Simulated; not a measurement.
# Si_Sn in SnO2 (P4_2/mnm), charge 0, part 2 of 2

How does the lattice of SnO2 (P4_2/mnm) respond to Si_Sn at charge 0, and which states lie at the filling edge? The model is a cell of 72 host atoms with 1 Sn taken out and 1 Si put in.

Plane-wave PAW DFT, r2SCAN; relaxation and single points of a defect supercell.

So far: The starting structure; Geometry, r2SCAN.

## 3. Single point on the relaxed structure

Level of this step: plane-wave PAW DFT, r2SCAN; single point of a neutral defect supercell on the structure relaxed with r2SCAN; PAW set soft_1.

Defect states can disperse in a cell of this size, so the energy is taken again at a 2×2×2 shifted mesh, on the relaxed structure. This run also reports how far each state near the gap is spread.

The sampling is now a 2×2×2 shifted mesh.

File q0.point/input.yaml:

```yaml
crystal:
  checkpoint: "../q0.relax.run"
  host: checkpoint
basis:
  ecutwfc: 500
  xc_grid: 2
hamiltonian:
  xc: r2scan
  pseudopotentials: { kind: paw, paw: { folder: soft_1 } }
kpoints:
  mp_grid: { grid: [2, 2, 2], shift: [0.5, 0.5, 0.5] }
scf:
  occupations: { method: fermi_dirac, width: 0.01 }
  max_iter: 100
output:
  forces: true
  eigenvalues: true
  charged_corrections:
    epsilon: [4.6, 4.6, 4.91]
    static_epsilon: [13.48, 13.48, 10.42]
    defect_position: [0.5, 0.5, 0.666667]
  eigenstates: { localisation: true }
  populations: true
  band_densities: [{ bands: [v1, v1] }, { bands: [c1, c1] }]
  write_density: true
  write_potential: true
  volumetric_format: npy
checkpoint:
  read: "../q0.relax.run"
  write: "../q0.point.run"
  compress: false
  write_wavefunctions: false
  write_every: 100000
```

Launch:

```console
> dft run input.yaml --threads 4 --pin off --max-ram 15073MiB --backend cpu --events-out ev --progress --plain --runs-dir out
```

Numbers of over 12 decimals in the logs are rounded to 6 here.

Output:

```text
[...]
Warning: the atoms were moved onto the symmetric positions of the space group found under crystal.symmetry.tolerance 1.0e-5 (fractional; [...]
Warning: checkpoint.read: the run can stay near the saved state's solution: 67 site(s) moved relative to the saved geometry (max |Δs| = 6.529e-6 fractional); [...]
crystal.checkpoint: the structure is that of <dir>, a `relax` run, at its step 6: its result, under r2scan at a charge of 0 e; 72 atoms read, 0 with a starting moment; crystal.structure_sha256 for this input is
[...]
Crystal: 72 atoms, lattice volume = 869.415 Å³
Basis set: ecut = 500 eV, 22119 PW (Γ), exchange–correlation on 144×144×144 points (8 copies of the dense FFT grid, shifted against one another)
Bands: 379, of which v1, the nominal top of the filled ones, is band 307 counted from 1 (306 counted from 0)
Symmetry: 4 space group operations
[...]
k-points: 3 of 8
[...]
SCF iter   4: F=-166832.732477 eV  HF=-166832.732477 eV  |F-HF|=3.06e-8  |Δ(HF+E_count)|=   2.96e-6  Δρ=4.38e-6  dr2=9.72e-8  dr2_τ=1.09e-8  ethr=1.63e-11  ⟨swp⟩=13.0  Hψ=9305  notcnv=0
SCF 1 converged in 4 iterations: F = -166832.732477 eV  dr2 = 9.72e-8
[...]
SCF converged after 4 iterations
Free energy (F): -166832.732477 eV
[...]
Internal energy: -166832.732477 eV  (E = F + TS)
E sigma→0 (E₀):  -166832.732477 eV
Fermi energy:    10.114192 eV
[...]
--- Forces (eV/Å), atoms counted from 1 ---
  atom   1  Sn     0.00109288     0.00109288    -0.00117781
  atom   2  Sn     0.00101012     0.00101012    -0.00032988
  [... 15 atoms left out ...]
  atom  18  O     -0.00201664    -0.00201664    -0.00246651
  [... 9 atoms left out ...]
  atom  28  O     -0.00786279    -0.00045340     0.00043000
  [... 5 atoms left out ...]
  atom  34  O      0.00045340     0.00786279    -0.00043000
  [... 10 atoms left out ...]
  atom  45  O     -0.00045340    -0.00786279     0.00043000
  [... 5 atoms left out ...]
  atom  51  O      0.00786279     0.00045340    -0.00043000
  [... 2 atoms left out ...]
  atom  54  O     -0.00245566    -0.00356824     0.00160810
  [... 1 atom left out ...]
  atom  56  Sn     0.00009656     0.00009656    -0.00189209
  [... 5 atoms left out ...]
  atom  62  Sn    -0.00009656    -0.00009656     0.00189209
  [... 5 atoms left out ...]
  atom  68  Si    -0.00000000    -0.00000000     0.00000000
  [... 2 atoms left out ...]
  atom  71  O      0.00201664     0.00201664     0.00246651
  [... 1 atom left out ...]
  max |Σ_I F_I| component: 1.30e-18 eV/Å
--- Band table (eV) ---
[...]
[... further k-points left out ...]
--- Löwdin populations: 72 sites ---
  site symbol       q [e]
     0     Sn     12.1473
     1     Sn     12.1577
  [... 15 atoms left out ...]
    17      O      6.8080
  [... 9 atoms left out ...]
    27      O      6.8096
  [... 5 atoms left out ...]
    33      O      6.8096
  [... 10 atoms left out ...]
    44      O      6.8096
  [... 5 atoms left out ...]
    50      O      6.8096
  [... 2 atoms left out ...]
    53      O      6.8597
  [... 1 atom left out ...]
    55     Sn     12.1619
  [... 5 atoms left out ...]
    61     Sn     12.1619
  [... 5 atoms left out ...]
    67     Si      2.3996
  [... 2 atoms left out ...]
    70      O      6.8080
  [... 1 atom left out ...]
  spilling = 0.005158 (of n_electrons = 614.000000)
--- Band densities, each state counted as filled ---
  window                                       electrons  max residual (eV)  cut levels
  bands: [v1, v1]                               2.000000             1.4e-9           0
  bands: [c1, c1]                               2.000000             1.6e-4           0
```

Wall time 56 s (4 threads of Arm Neoverse V2, shared host); peak memory 5.5 GiB.

Under r2SCAN at a 2×2×2 shifted mesh the largest force component on this structure is 0.01 eV/Å.

States next to the filling edge at the first k-point, on the run's own zero (eigenstates.tsv). The participation number counts the atoms that a state is spread over, of 72; bands count from 0.

| spin | band | energy (eV) | occupation | participation | largest share on | share |
| --- | --- | --- | --- | --- | --- | --- |
| both | 301 | 8.185 | 2.00 | 28.3 | O28 | 0.07 |
| both | 302 | 8.190 | 2.00 | 24.0 | O11 | 0.10 |
| both | 303 | 8.235 | 2.00 | 33.2 | O35 | 0.06 |
| both | 304 | 8.262 | 2.00 | 32.3 | O22 | 0.07 |
| both | 305 | 8.444 | 2.00 | 31.7 | O18 | 0.08 |
| both | 306 | 8.728 | 2.00 | 12.6 | O18 | 0.15 |
| both | 307 | 11.502 | 0.00 | 69.0 | Sn19 | 0.02 |
| both | 308 | 12.950 | 0.00 | 41.4 | Sn56 | 0.06 |
| both | 309 | 13.002 | 0.00 | 48.0 | Sn20 | 0.04 |
| both | 310 | 13.259 | 0.00 | 64.0 | Sn7 | 0.03 |
| both | 311 | 13.715 | 0.00 | 59.6 | Sn1 | 0.03 |

Under r2SCAN at the first k-point of a 2×2×2 shifted mesh, the highest filled state is spread over 13 of 72 atoms, and the lowest empty one, 2.77 eV above it, is spread over 69 of 72 atoms.

Valence electrons by atom (Löwdin), nearest atoms first, with the excess over far atoms of the same element, which can also hold differences between inequivalent host sites (the log counts sites from 0):

| atom | distance from the centre (Å) | electrons | excess |
| --- | --- | --- | --- |
| Si68 | 0.00 | 2.400 | - |
| O45 | 1.85 | 6.810 | -0.050 |
| O28 | 1.85 | 6.810 | -0.050 |
| O51 | 1.85 | 6.810 | -0.050 |
| O34 | 1.85 | 6.810 | -0.050 |
| O71 | 1.88 | 6.808 | -0.052 |
| O18 | 1.88 | 6.808 | -0.052 |
| Sn62 | 3.14 | 12.162 | 0.013 |

Smooth density of the highest filled band in the ab plane at fractional z = 0.667, through the centre, with atoms of Sn and O and Si within 0.45 Å of it.

Values in Å⁻³, 13 rows by 16 columns, each cell a mean:
```
0.00 0.00 0.00 0.00 0.00 0.00 0.00 0.00 0.00 0.00 0.00 0.00 0.00 0.00 0.00 0.00
0.00 0.00 0.00 0.00 0.01 0.02 0.01 0.00 0.00 0.00 0.00 0.00 0.01 0.02 0.00 0.00
0.00 0.00 0.00 0.00 0.00 0.01 0.01 0.00 0.00 0.00 0.00 0.00 0.00 0.01 0.01 0.00
0.00 0.01 0.01 0.00 0.00 0.00 0.00 0.00 0.01 0.07 0.08 0.00 0.00 0.00 0.00 0.00
0.00 0.01 0.03 0.01 0.00 0.00 0.00 0.00 0.01 0.17 0.35 0.10 0.01 0.00 0.00 0.00
0.00 0.00 0.00 0.00 0.00 0.00 0.00 0.00 0.00 0.00 0.12 0.06 0.01 0.00 0.00 0.00
0.00 0.00 0.00 0.00 0.00 0.01 0.00 0.00 0.00 0.00 0.00 0.00 0.00 0.00 0.00 0.00
0.00 0.00 0.00 0.00 0.05 0.25 0.04 0.00 0.00 0.00 0.00 0.00 0.00 0.01 0.00 0.00
0.00 0.00 0.00 0.00 0.03 0.18 0.32 0.03 0.00 0.00 0.00 0.00 0.00 0.02 0.02 0.00
0.00 0.00 0.00 0.00 0.00 0.02 0.04 0.01 0.00 0.00 0.00 0.00 0.00 0.00 0.00 0.00
0.00 0.01 0.02 0.01 0.00 0.00 0.00 0.00 0.00 0.01 0.03 0.00 0.00 0.00 0.00 0.00
0.00 0.00 0.01 0.01 0.00 0.00 0.00 0.00 0.00 0.00 0.01 0.01 0.00 0.00 0.00 0.00
0.00 0.00 0.00 0.00 0.00 0.00 0.00 0.00 0.00 0.00 0.00 0.00 0.00 0.00 0.00 0.00
```
Columns run along a (9.5 Å), rows up along b (9.5 Å). Atoms in or near the plane, at fractional coordinates: Sn at (0.00, 0.00), O at (0.16, 0.16), O at (0.36, 0.36), Sn at (0.00, 0.50), O at (0.15, 0.65), O at (0.35, 0.85), Sn at (0.50, 0.00), O at (0.65, 0.15), O at (0.85, 0.35), Si at (0.50, 0.50), O at (0.64, 0.64), O at (0.84, 0.84).

Smooth density of the lowest empty band in the ab plane at fractional z = 0.667, through the centre, with atoms of Sn and O and Si within 0.45 Å of it.

Ten even steps from '0' (-0.44 × 1e-2 Å⁻³) to '9' (4.08 × 1e-2 Å⁻³), each cell a mean:
```
012211111112101121111111221
222111111111122211110111122
221111112321111111111132111
111111115841111111111376211
111111112421111111111244111
110111111110011001111111101
101121111111110111111111111
111474111111111126511111111
111363111111111126621111111
211111101111111112210111112
111111001111111111100111121
012111101111111111101111210
012111100111111111110011111
222111101111111111110111112
111111112431111111111133111
111111113951111111111276211
111111111321111111111144211
110111111110000001111111101
101121111111110011111111111
111375111111111125621111111
111354111111111125621111111
221111101111222111111111122
122111011112111111100111221
012211111112100121111111220
```
Columns run along a (9.5 Å), rows up along b (9.5 Å). Atoms in or near the plane, at fractional coordinates: Sn at (0.00, 0.00), O at (0.16, 0.16), O at (0.36, 0.36), Sn at (0.00, 0.50), O at (0.15, 0.65), O at (0.35, 0.85), Sn at (0.50, 0.00), O at (0.65, 0.15), O at (0.85, 0.35), Si at (0.50, 0.50), O at (0.64, 0.64), O at (0.84, 0.84).

Electrostatic potential energy in the ab plane at fractional z = 0.667, through the centre, with atoms of Sn and O and Si within 0.45 Å of it. With pseudopotentials it is smooth inside the atoms' cores, unlike the true potential.

Ten even steps from '0' (-28 eV) to '9' (16 eV), each cell a mean:
```
942789999973487248999998527
225899998675222378999987742
678999982016766789999611476
899999960005988999998300289
999999883138999999988501599
999998888899999999888878999
999646888999999987788899999
996001789999999820178899999
885001799999988600069999988
346437999998656631389999863
524799999986100378999998623
962689999984053168999998439
942789999984021168999998527
225899998556422589999987742
678899994003778899999710376
899999983003899999998400179
999998887347999999988611499
999998888999999999888888999
999635888999999985578899999
997100689999999940048999999
886101699998888820038999988
347546999987433663379999863
523799999974254268999998623
962689999862699348999998439
```
Columns run along a (9.5 Å; values clipped at the 3rd and 97th percentile), rows up along b (9.5 Å). Atoms in or near the plane, at fractional coordinates: Sn at (0.00, 0.00), O at (0.16, 0.16), O at (0.36, 0.36), Sn at (0.00, 0.50), O at (0.15, 0.65), O at (0.35, 0.85), Sn at (0.50, 0.00), O at (0.65, 0.15), O at (0.85, 0.35), Si at (0.50, 0.50), O at (0.64, 0.64), O at (0.84, 0.84).

From the caveats of place-levels on the r2SCAN run of this state at a 2×2×2 shifted mesh, each cut to its opening words:

- charge 0: its displacements don't fall off away from the defect: farther atoms stand 0.015 Å off the host's places

## 4. Summary of results

| Quantity | Value |
| --- | --- |
| charge | 0 |
| total moment | none, the run has no spin polarisation |
| energy gained in the first finished relaxation of this state as set up | 3.58 eV, from the randomly displaced start |
| largest displacement from the ideal sites | 0.22 Å |
| neighbours of Si68 | O 1.85, O 1.85, O 1.85, O 1.85, O 1.88, O 1.88 Å |
| move of Si68 off its site | 0.00 Å |
| highest filled state at the first k-point | spread over 13 of 72 atoms |
| lowest empty state at the first k-point | 2.77 eV above it, spread over 69 of 72 atoms |

At charge 0 the cell relaxes by 3.58 eV from its start (a figure that depends in part on that start) in its first finished relaxation; after the last one (r2SCAN) atoms stand up to 0.22 Å from the ideal sites; at the first k-point the highest filled state is spread over 13 of 72 atoms and the lowest empty one lies 2.77 eV above it. place-levels (r2SCAN) holds charge 0 at 0 μB, and puts (+1/0) at -0.01 eV (with band filling) and (0/−1) at 1.81 eV (with band filling) above the valence top, with a gap of 1.80 eV. The energy fell by 3.583 eV from the randomly displaced start; against the sites as typed, O45 ends farthest off, by 0.22 Å. Limits: r2SCAN makes the gap too small and tends to spread out bound carriers; spin–orbit coupling, which can matter with heavy atoms, is left out.

[Logs are printed without paths, hosts, clocks, repeated set-up lines and the standing remarks that a program may print on its own settings, such as how far it seeks lower states.]

[Hosts, paths, dates, database ids (printed as entryN), source tags and the programs' standing remarks are cut or masked in the printed files.]

[A defect's name tells the site on which it was built; relaxed atoms can leave that site.]

[For some hosts the program warned that the k-mesh of the response run may be too coarse for force constants and the static dielectric constant; such warnings are not shown here.]
